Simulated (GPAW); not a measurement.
# Cu K ELNES/XANES of Cu2GeS3 (Cc) from DFT, part 2 of 3

What does one-electron theory with a core hole give for the Cu K edge of Cu2GeS3 (Cc)?

GPAW 26.7.0; X-ray absorption from dipole matrix elements to empty bands, plane-wave PAW LDA.

So far. Step 2 (The field without a hole): The mesh shows a gap of only 0.17 eV, so the system is treated as a metal and the core electron is put at the Fermi level (neutral cell).

## Step 4: Spectrum with XCH, Cu atom 3

The holes are 6.4 Å apart. In GPAW the data set carries the hole's charge, so charge=0 means a charged cell and charge=-1 a neutral one. The excited electron is kept in the cell, where it fills the lowest empty states and screens the hole. After the field has converged, empty bands are computed with the density fixed and the dipole matrix elements are summed.

The absorber has 2 S at 2.27 Å, 1 S at 2.28 Å and 1 S at 2.30 Å (tetrahedral, site symmetry 1).

xas.py reads:

```python
import numpy as np
from ase import Atoms
from ase.parallel import parprint, paropen
from gpaw import GPAW, PW, FermiDirac, Mixer, MixerDif, setup_paths
from gpaw.test import gen
setup_paths.insert(0, '.')
gen('Cu', name='fch1s', xcname='LDA', corehole=(1, 0, 1), write_xml=True)
from gpaw.mpi import world
world.barrier()

atoms = Atoms('Ge2Cu4S6',
    cell=[[6.4177801, 0, 0],
     [-2.10433514, 0, 6.08623479],
     [3.20889005, -5.60146578, 0]],
    scaled_positions=[[0.54871882, 0.37919192, 0.17487025],
     [0.72358907, 0.87919192, 0.82512975],
     [0.86894835, 0.36024284, 0.50389192],
     [0.20058297, 0.36002952, 0.83001268],
     [0.37284027, 0.86024284, 0.49610808],
     [0.03059565, 0.86002952, 0.16998732],
     [0.57796992, 0.4935472, 0.83547069],
     [0.41344061, 0.9935472, 0.16452931],
     [0.08466488, 0.98477142, 0.83113891],
     [0.91580379, 0.48477142, 0.16886109],
     [0.74456001, 0.9872171, 0.50572767],
     [0.25028768, 0.4872171, 0.49427233]],
    pbc=True)
atoms.calc = calc = GPAW(legacy_gpaw=True, mode=PW(430, force_complex_dtype=True), xc='LDA', setups={2: 'fch1s'},
    kpts={'size': (3, 3, 3), 'gamma': True}, occupations=FermiDirac(0.1),
    charge=-1, mixer=Mixer(0.1, 5, 50), maxiter=150,
    convergence={'density': 0.0001, 'eigenstates': 1e-6}, txt='scf.txt')
energy = atoms.get_potential_energy() + calc.get_reference_energy()
ef = calc.get_fermi_level()
out = dict(energy=energy, fermi=ef, forces=atoms.get_forces().tolist())
parprint(f'all-electron energy {energy:.4f} eV, Fermi level {ef:.4f} eV')
ev = np.array([[calc.get_eigenvalues(k, s) for k in range(len(calc.get_ibz_k_points()))] for s in range(calc.get_number_of_spins())])
out['homo'], out['lumo'], out['counts'] = ev[ev < ef].max(), ev[ev > ef].min(), sorted(set((ev < ef).sum((0, 2)).tolist()))
out['filled'] = (ev[:, 0] < ef).sum(1).tolist()

from ase.units import Ha
from gpaw.xas import dipole_matrix_elements
nb = int(calc.get_number_of_electrons() / 2) + 133
top, nb = nb, nb + 8 + nb // 12
nscf = calc.fixed_density(kpts={'size': (3, 3, 3), 'gamma': True}, nbands=nb,
    convergence={'bands': top, 'eigenstates': 5e-3}, maxiter=60, txt='nscf.txt')
cell = atoms.cell.array
ops = [cell.T @ U.T @ np.linalg.inv(cell.T) for U in nscf.wfs.kd.symmetry.op_scc]
E = np.arange(-6, 34, 0.1)
fwhm = np.interp(E, [4, 25], [1.55, 3.5])
Y, X, zero, highest = 0, 0, 1e9, 1e9
for spin in range(nscf.get_number_of_spins()):
    wfs = nscf.wfs
    mine = wfs.bd.get_slice()  # this rank's bands
    A = dipole_matrix_elements(wfs.setups[2])
    eps = np.zeros((wfs.kd.nibzkpts, nb))
    d = np.zeros((3, A.shape[1], wfs.kd.nibzkpts, nb), complex)
    for kpt in wfs.kpt_u:
        if kpt.s == spin and 2 in kpt.P_ani:
            eps[kpt.k, mine] = kpt.eps_n * Ha
            d[:, :, kpt.k, mine] = (kpt.weight * wfs.nspins / 2) ** 0.5 * np.inner(A, kpt.P_ani[2])
    world.sum(eps)
    world.sum(d)
    T = np.einsum('amkn,bmkn->abkn', d, d.conj()).real
    T = sum(np.einsum('ai,ijkn,bj->abkn', R, T, R) for R in ops) / len(ops)
    empty = eps > ef
    zero, highest = min(zero, eps[empty].min()), min(highest, eps[:, top - 1].min())
    lines = [(eps, T, empty)] if spin == 0 else lines + [(eps, T, empty)]
for eps, T, empty in lines:
    f = np.einsum('aakn->akn', T).reshape(3, -1)
    x = eps.ravel() - zero
    w = np.interp(x, E, fwhm) / 2.35482
    g = np.exp(-0.5 * ((E[:, None] - x) / w) ** 2) / (w * (2 * np.pi) ** 0.5)
    Y = Y + (f * empty.ravel()) @ g.T
    X = X + (f * ~empty.ravel()) @ g.T
out.update(E=E.round(2).tolist(), xas=Y.tolist(), xes=X.tolist(), zero=zero, valid=highest - zero, nk=len(eps), nb=nb)
for i in range(0, len(E), 10):
    parprint(f'{E[i]:7.2f}', *(f'{v:10.3e}' for v in Y[:, i]))
import json
with paropen('out.json', 'w') as f:
    json.dump(out, f)
```

On the command line:

```bash
> OMP_NUM_THREADS=1 mpirun -n 4 gpaw python xas.py
```

Numbers of over 12 decimals in the logs are rounded to 6 here.

The program printed:

```text
Input parameters:
  charge: -1
  convergence: {density: 0.0001,
                eigenstates: 1e-06}
  kpts: {gamma: True,
         size: (3, 3, 3)}
  maxiter: 150
  mixer: {backend: pulay,
          beta: 0.1,
          method: separate,
          nmaxold: 5,
          weight: 50}
  mode: {ecut: 430.0,
         force_complex_dtype: True,
         name: pw}
  occupations: {fixmagmom: False,
                name: fermi-dirac,
                width: 0.1}
  setups: {2: fch1s}

Initialize ...

[... PAW data sets ...]

Reference energy: -349788.630534  # eV

Spin-paired calculation

[... convergence settings ...]
Symmetries present (total): 1
  [... symmetry matrices ...]

27 k-points: 3 x 3 x 3 Monkhorst-Pack grid
14 k-points in the irreducible part of the Brillouin zone
       k-points in crystal coordinates                weights
   0:     0.00000000    0.00000000    0.00000000          1/27
   1:     0.00000000    0.00000000    0.33333333          2/27
   2:     0.00000000    0.33333333   -0.33333333          2/27
   3:     0.00000000    0.33333333    0.00000000          2/27
   4:     0.00000000    0.33333333    0.33333333          2/27
   5:     0.33333333   -0.33333333   -0.33333333          2/27
   6:     0.33333333   -0.33333333    0.00000000          2/27
   7:     0.33333333   -0.33333333    0.33333333          2/27
   8:     0.33333333    0.00000000   -0.33333333          2/27
   9:     0.33333333    0.00000000    0.00000000          2/27
          ...
  13:     0.33333333    0.33333333    0.33333333          2/27

Wave functions: Plane wave expansion
  Cutoff energy: 430.000 eV
  Number of coefficients (min, max): 4403, 4452
  Pulay-stress correction: 0.000000 eV/Ang^3 (de/decut=0.000000)
  Using FFTW library
  Wavefunction extrapolation:
    Improved wavefunction reuse through dual PAW basis

Occupation numbers: Fermi-Dirac:
  width: 0.1000  # eV

Eigensolver
   Davidson(niter=2)

Densities:
  Coarse grid: 32*32*32 grid
  Fine grid: 64*64*64 grid
  Total Charge: 0.000000

Density mixing:
  Method: separate
  Backend: pulay
  Linear mixing parameter: 0.1
  old densities: 5
  Width of damping distribution: 1.1
  Damping of long wavelength oscillations: 50

[... Hamiltonian set-up ...]
Number of atoms: 12
Number of atomic orbitals: 68
Number of bands in calculation: 58
Number of valence electrons: 89
Bands to converge: occupied

... initialized

Initializing position-dependent things.

Density initialized from atomic densities
Creating initial wave functions:
  58 bands from LCAO basis set

               S
          Cu         S
             S  Cu
                       Ge
                         S
                S   Ge
                       S   Cu
                  Cu

Atomic positions and initial magnetic moments

Positions:
   0 Ge     3.284749   -0.979530    2.307851    ( 0.0000,  0.0000,  0.0000)
   1 Ge     5.441472   -4.621936    5.350968    ( 0.0000,  0.0000,  0.0000)
   2 Cu     6.435582   -2.822533    2.192523    ( 0.0000,  0.0000,  0.0000)
   3 Cu     3.193094   -4.649288    2.191224    ( 0.0000,  0.0000,  0.0000)
   4 Cu     2.174524   -2.778932    5.235640    ( 0.0000,  0.0000,  0.0000)
   5 Cu    -1.067964   -0.952178    5.234342    ( 0.0000,  0.0000,  0.0000)
   6 S      5.351629   -4.679860    3.003844    ( 0.0000,  0.0000,  0.0000)
   7 S      1.090571   -0.921605    6.046962    ( 0.0000,  0.0000,  0.0000)
   8 S      1.138105   -4.655596    5.993550    ( 0.0000,  0.0000,  0.0000)
   9 S      5.399162   -0.945870    2.950433    ( 0.0000,  0.0000,  0.0000)
  10 S      4.323811   -2.832816    6.008435    ( 0.0000,  0.0000,  0.0000)
  11 S      2.167089   -2.768650    2.965318    ( 0.0000,  0.0000,  0.0000)

Unit cell:
           periodic     x           y           z      points  spacing
  1. axis:    yes    6.417780    0.000000    0.000000    32     0.1667
  2. axis:    yes   -2.104335    0.000000    6.086235    32     0.1902
  3. axis:    yes    3.208890   -5.601466    0.000000    32     0.1750

  Lengths:   6.417780   6.439758   6.455493
  Angles:   99.348069  60.193066 109.072990

Effective grid spacing dv^(1/3) = 0.1883

iter:   1   -74.052873
iter:   2   -70.168920   -0.66  -1.16
iter:   3   -69.115114   -1.36  -1.23
iter:   4   -68.381568   -1.58  -1.33
iter:   5   -68.307525   -2.57  -1.57
iter:   6   -68.283838   -2.47  -1.75
iter:   7   -68.249782   -2.46  -2.25
iter:   8   -68.252747c  -2.89  -2.47
iter:   9   -68.240766c  -3.55  -2.54
iter:  10   -68.240235c  -4.03  -3.00
iter:  11   -68.240318c  -4.95  -3.14
iter:  12   -68.240247c  -5.26  -3.36
iter:  13   -68.240202c  -5.66  -3.53
iter:  14   -68.240211c  -6.71c -3.86
iter:  15   -68.240214c  -6.23c -3.97
iter:  16   -68.240210c  -7.33c -4.15c

Converged after 16 iterations.

Dipole moment: (-8.313452, -0.013823, 22.125222) |e|*Ang

Energy contributions relative to reference atoms: (reference = -349788.630534)

Kinetic:        +60.185580
Potential:      -61.847023
External:        +0.000000
XC:             -67.086367
Entropy (-ST):   -0.117869
Local:           +0.566534
SIC:             +0.000000
--------------------------
Free energy:    -68.299145
Extrapolated:   -68.240210

Showing only first 2 kpts
 Kpt  Band  Eigenvalues  Occupancy
  0    42      5.63617    1.99998
  0    43      5.78016    1.99991
  0    44      5.98392    1.99929
  0    45      6.76656    1.06021

  1    42      5.29063    2.00000
  1    43      5.56847    1.99999
  1    44      6.60407    1.70274
[...]
Fermi level: 6.77861

No gap
No difference between direct/indirect transitions

Forces in eV/Ang:
  0 Ge   -0.21528    0.26058   -0.70640
  1 Ge    0.04675   -0.55545    0.07081
  2 Cu    0.12128    0.07594   -0.07347
  3 Cu    0.01570    0.03171   -0.08835
  4 Cu   -0.07309    0.04934    0.06715
  5 Cu    0.03628    0.03326    0.05213
  6 S    -0.65593    0.18040   -0.24374
  7 S    -0.09944   -0.22671   -0.52890
  8 S     0.63679   -0.03049    0.28558
  9 S     0.78776    0.39950    0.69233
 10 S    -0.52061    0.84954   -0.18405
 11 S    -0.07807   -1.06637    0.66205
Scalar-relativistic atomic LDA calculation for Cu (Copper, Z=29)
Core hole in 1s state (1s occupation: 1.0)
600 radial gridpoints.
|------------------------------------------------|
|------------------------------------------------|
[... the atom generator's iteration count ...]

Energy contributions:
-------------------------
Kinetic:    +1336.692400
XC:           -57.131451
Potential:  -2600.779951
-------------------------
Total:      -1321.219003

state      eigenvalue         ekin         rmax
-----------------------------------------------
1s^1.0 :  -337.058981   426.036309        0.034
2s^2.0 :   -41.859242    83.018235        0.193
2p^6.0 :   -37.118937    82.366106        0.153
3s^2.0 :    -4.941495    18.413630        0.596
3p^6.0 :    -3.402187    16.582998        0.594
3d^10.0:    -0.747943    11.230631        0.562
4s^1.0 :    -0.517664     1.791433        2.006
4p^0.0 :    -0.294182     1.077284        2.520
-----------------------------------------------
(units: Bohr and Hartree)

Generating PAW setup
Kinetic energy of the core from tauc = 1233.538363194992
Cutoffs:
rc(s)=2.200
rc(p)=2.200
rc(d)=2.000
rc(vbar)=1.800
rc(comp)=2.000
rc(nct)=2.200

Kinetic energy of the core states: 1222.594660
Charge: 1.0
Core electrons: 17.0
Valence electrons: 11.0
Pseudo-core charge: 0.267927
Shape function alpha=2.500
Pseudo-electron charge 3.306954
state    eigenvalue         norm
--------------------------------
4s(1) :    -0.517664     1.110086
*s    :     0.482336
4p(0) :    -0.294182     1.012069
*p    :     0.705818
3d(10):    -0.747943     0.192894
*d    :     0.252057
--------------------------------

Diagonalizing with gridspacing h=0.050

state   all-electron     PAW
-------------------------------
4s:      -0.517664    -0.517809
4p:      -0.294182    -0.294289
3d:      -0.747943    -0.748405
*f:                   -0.018700
-------------------------------
all-electron energy -349856.8707 eV, Fermi level 6.7786 eV
[...]
31.00  2.166e-07  2.138e-07  2.234e-07
  32.00  2.046e-07  1.983e-07  2.075e-07
  33.00  1.744e-07  1.703e-07  1.767e-07
```

Run time: 32 s. Hardware: 4 MPI ranks of AMD EPYC 9R45 (Zen 5), shared host; peak memory 0.41 GiB; 2.2 min of CPU time.

The Cu K spectrum, Cu atom 3, excited-electron core hole (neutral cell) (energy from the lowest empty level; intensity scaled to a mean of 1 over the first 20 eV; polarised curves are means over the symmetry-equivalent atoms):

```csv
E (eV),isotropic,ε ∥ x,ε ∥ y,ε ∥ z
-2.0,0.00,0.00,0.00,0.00
-1.4,0.00,0.00,0.01,0.00
-0.8,0.02,0.01,0.03,0.02
-0.2,0.07,0.04,0.09,0.06
0.4,0.14,0.12,0.17,0.13
1.0,0.24,0.24,0.25,0.24
1.6,0.35,0.35,0.35,0.36
2.2,0.46,0.45,0.47,0.45
2.8,0.61,0.64,0.64,0.55
3.4,0.88,0.97,0.91,0.77
4.0,1.21,1.32,1.21,1.11
4.6,1.45,1.52,1.41,1.41
5.2,1.48,1.48,1.47,1.48
5.8,1.32,1.23,1.35,1.37
6.4,1.09,0.99,1.11,1.17
7.0,0.94,0.90,0.95,0.98
7.6,0.94,0.95,0.95,0.92
8.2,1.01,1.04,1.01,1.00
8.8,1.05,1.06,1.01,1.06
9.4,0.99,1.00,0.96,1.02
10.0,0.93,0.92,0.94,0.94
10.6,0.96,0.93,1.01,0.94
11.2,1.07,1.05,1.13,1.03
11.8,1.15,1.15,1.18,1.12
12.4,1.14,1.16,1.13,1.14
13.0,1.09,1.10,1.05,1.11
13.6,1.05,1.05,1.04,1.06
14.2,1.05,1.05,1.08,1.03
14.8,1.08,1.08,1.12,1.05
15.4,1.12,1.13,1.14,1.10
16.0,1.17,1.17,1.16,1.17
16.6,1.20,1.20,1.18,1.22
17.2,1.21,1.21,1.18,1.22
17.8,1.19,1.20,1.16,1.20
18.4,1.16,1.18,1.14,1.17
19.0,1.14,1.15,1.13,1.14
19.6,1.13,1.13,1.12,1.13
20.2,1.11,1.11,1.11,1.11
20.8,1.09,1.09,1.08,1.09
21.4,1.06,1.06,1.05,1.07
22.0,1.03,1.03,1.02,1.04
22.6,1.01,1.00,1.00,1.02
23.2,0.98,0.98,0.99,0.99
23.8,0.97,0.96,0.98,0.96
24.4,0.95,0.96,0.97,0.94
25.0,0.95,0.96,0.96,0.93
25.6,0.96,0.97,0.96,0.94
26.2,0.97,0.98,0.97,0.96
26.8,0.99,1.00,0.99,0.99
27.4,1.02,1.02,1.02,1.02
28.0,1.06,1.04,1.07,1.05
28.6,1.10,1.08,1.13,1.10
29.2,1.16,1.13,1.18,1.16
29.8,1.21,1.18,1.22,1.23
```

Main maxima below 29 eV (height): 5.0 eV (1.49), 8.8 eV (1.05), 12.0 eV (1.16) and 17.0 eV (1.21). A K edge sees empty p states on the absorber.

The total-energy difference is 8991.72 eV. One term is added: -29.79 eV, since the hole is spin-paired here and a spin-polarised one costs that much less in the free atom (computed apart). The photon energy is then 8961.93 eV. The tabulated edge of the element is 8979 eV. The functional leaves an error in such absolute values: in the free atom LDA prices this hole 18.3 eV below PBE (computed apart), and PBE is itself good to a few eV.

## Step 5: Spectrum with XCH, Cu atom 4

The holes are 6.4 Å apart. The excited electron is kept in the cell, where it fills the lowest empty states and screens the hole. After the field has converged, empty bands are computed with the density fixed and the dipole matrix elements are summed.

The absorber has 3 S at 2.28 Å and 1 S at 2.31 Å (tetrahedral, site symmetry 1).

Edit xas.py of step 4 so:

```diff
@@ -27,3 +27,3 @@
     pbc=True)
-atoms.calc = calc = GPAW(legacy_gpaw=True, mode=PW(430, force_complex_dtype=True), xc='LDA', setups={2: 'fch1s'},
+atoms.calc = calc = GPAW(legacy_gpaw=True, mode=PW(430, force_complex_dtype=True), xc='LDA', setups={3: 'fch1s'},
     kpts={'size': (3, 3, 3), 'gamma': True}, occupations=FermiDirac(0.1),
@@ -53,3 +53,3 @@
     mine = wfs.bd.get_slice()  # this rank's bands
-    A = dipole_matrix_elements(wfs.setups[2])
+    A = dipole_matrix_elements(wfs.setups[3])
     eps = np.zeros((wfs.kd.nibzkpts, nb))
@@ -57,5 +57,5 @@
     for kpt in wfs.kpt_u:
-        if kpt.s == spin and 2 in kpt.P_ani:
+        if kpt.s == spin and 3 in kpt.P_ani:
             eps[kpt.k, mine] = kpt.eps_n * Ha
-            d[:, :, kpt.k, mine] = (kpt.weight * wfs.nspins / 2) ** 0.5 * np.inner(A, kpt.P_ani[2])
+            d[:, :, kpt.k, mine] = (kpt.weight * wfs.nspins / 2) ** 0.5 * np.inner(A, kpt.P_ani[3])
     world.sum(eps)
```

The program printed:

```text
Input parameters:
  charge: -1
  convergence: {density: 0.0001,
                eigenstates: 1e-06}
  kpts: {gamma: True,
         size: (3, 3, 3)}
  maxiter: 150
  mixer: {backend: pulay,
          beta: 0.1,
          method: separate,
          nmaxold: 5,
          weight: 50}
  mode: {ecut: 430.0,
         force_complex_dtype: True,
         name: pw}
  occupations: {fixmagmom: False,
[...]
*d    :     0.252057
--------------------------------

Diagonalizing with gridspacing h=0.050

state   all-electron     PAW
-------------------------------
4s:      -0.517664    -0.517809
4p:      -0.294182    -0.294289
3d:      -0.747943    -0.748405
*f:                   -0.018700
-------------------------------
all-electron energy -349856.8816 eV, Fermi level 6.7747 eV
[...]
32.00  1.935e-07  2.084e-07  2.075e-07
  33.00  1.668e-07  1.769e-07  1.770e-07
[key lines of the parts left out:]
Converged after 16 iterations.
Dipole moment: (-8.970025, -0.440492, 22.120660) |e|*Ang
Free energy:    -68.307014
Fermi level: 6.77472
```

Wall time 33 s (4 MPI ranks); peak memory 0.41 GiB; 2.2 min of CPU time.

The Cu K spectrum, Cu atom 4, excited-electron core hole (neutral cell) (energy from the lowest empty level; intensity scaled to a mean of 1 over the first 20 eV; polarised curves are means over the symmetry-equivalent atoms):

```csv
E (eV),isotropic,ε ∥ x,ε ∥ y,ε ∥ z
-2.00,0.00,0.00,0.00,0.00
-1.25,0.00,0.01,0.00,0.00
-0.50,0.03,0.06,0.02,0.02
0.25,0.11,0.16,0.09,0.09
1.00,0.24,0.31,0.20,0.22
1.75,0.39,0.45,0.31,0.40
2.50,0.53,0.59,0.47,0.52
3.25,0.80,0.87,0.81,0.73
4.00,1.22,1.33,1.21,1.11
4.75,1.45,1.48,1.45,1.42
5.50,1.40,1.32,1.43,1.44
6.25,1.18,1.14,1.14,1.27
7.00,0.99,1.02,0.89,1.05
7.75,0.95,1.00,0.91,0.95
8.50,1.00,1.01,1.02,0.97
9.25,0.99,0.96,1.05,0.98
10.00,0.96,0.89,1.02,0.97
10.75,1.03,0.97,1.06,1.06
11.50,1.12,1.10,1.12,1.14
12.25,1.11,1.13,1.11,1.09
13.00,1.05,1.05,1.06,1.03
13.75,1.05,1.04,1.05,1.05
14.50,1.10,1.10,1.09,1.10
15.25,1.14,1.17,1.13,1.12
16.00,1.16,1.20,1.15,1.14
16.75,1.17,1.20,1.16,1.16
17.50,1.17,1.17,1.18,1.16
18.25,1.16,1.14,1.17,1.17
19.00,1.16,1.12,1.15,1.19
19.75,1.14,1.12,1.13,1.17
20.50,1.10,1.10,1.10,1.10
21.25,1.05,1.06,1.06,1.03
22.00,1.01,1.02,1.01,0.99
22.75,0.98,0.99,0.97,0.98
23.50,0.97,0.98,0.95,0.98
24.25,0.96,0.97,0.95,0.97
25.00,0.96,0.97,0.96,0.96
25.75,0.97,0.98,0.97,0.96
26.50,0.98,0.99,0.99,0.96
27.25,1.00,1.00,1.02,0.98
28.00,1.05,1.04,1.07,1.03
28.75,1.12,1.08,1.14,1.12
29.50,1.19,1.14,1.22,1.22
```

Main maxima below 29 eV (height): 5.0 eV (1.46), 8.8 eV (1.01), 11.8 eV (1.13) and 16.8 eV (1.17). 

The total-energy difference is 8991.71 eV. With the free-atom term of -29.79 eV for this edge, the photon energy is 8961.92 eV.

(Part 2 of 3 ends here.)

[Banner, clock and machine lines of the logs are left out without a mark of their own.]

[Logs are printed without paths, hosts, clocks, repeated set-up lines and the standing remarks that a program may print on its own settings, such as how far it seeks lower states.]

[Hosts, paths, dates, database ids (printed as entryN), source tags and the programs' standing remarks are cut or masked in the printed files.]

[Lists of maxima count a maximum above −3 eV only where it reaches 4 % of the highest in the window and stands out from its surroundings by 2 % of it (1.5 % where it reaches 55 %); shoulders and weaker maxima are passed over, and of the rest the first, up to two pre-edge ones and the few strongest are named.]
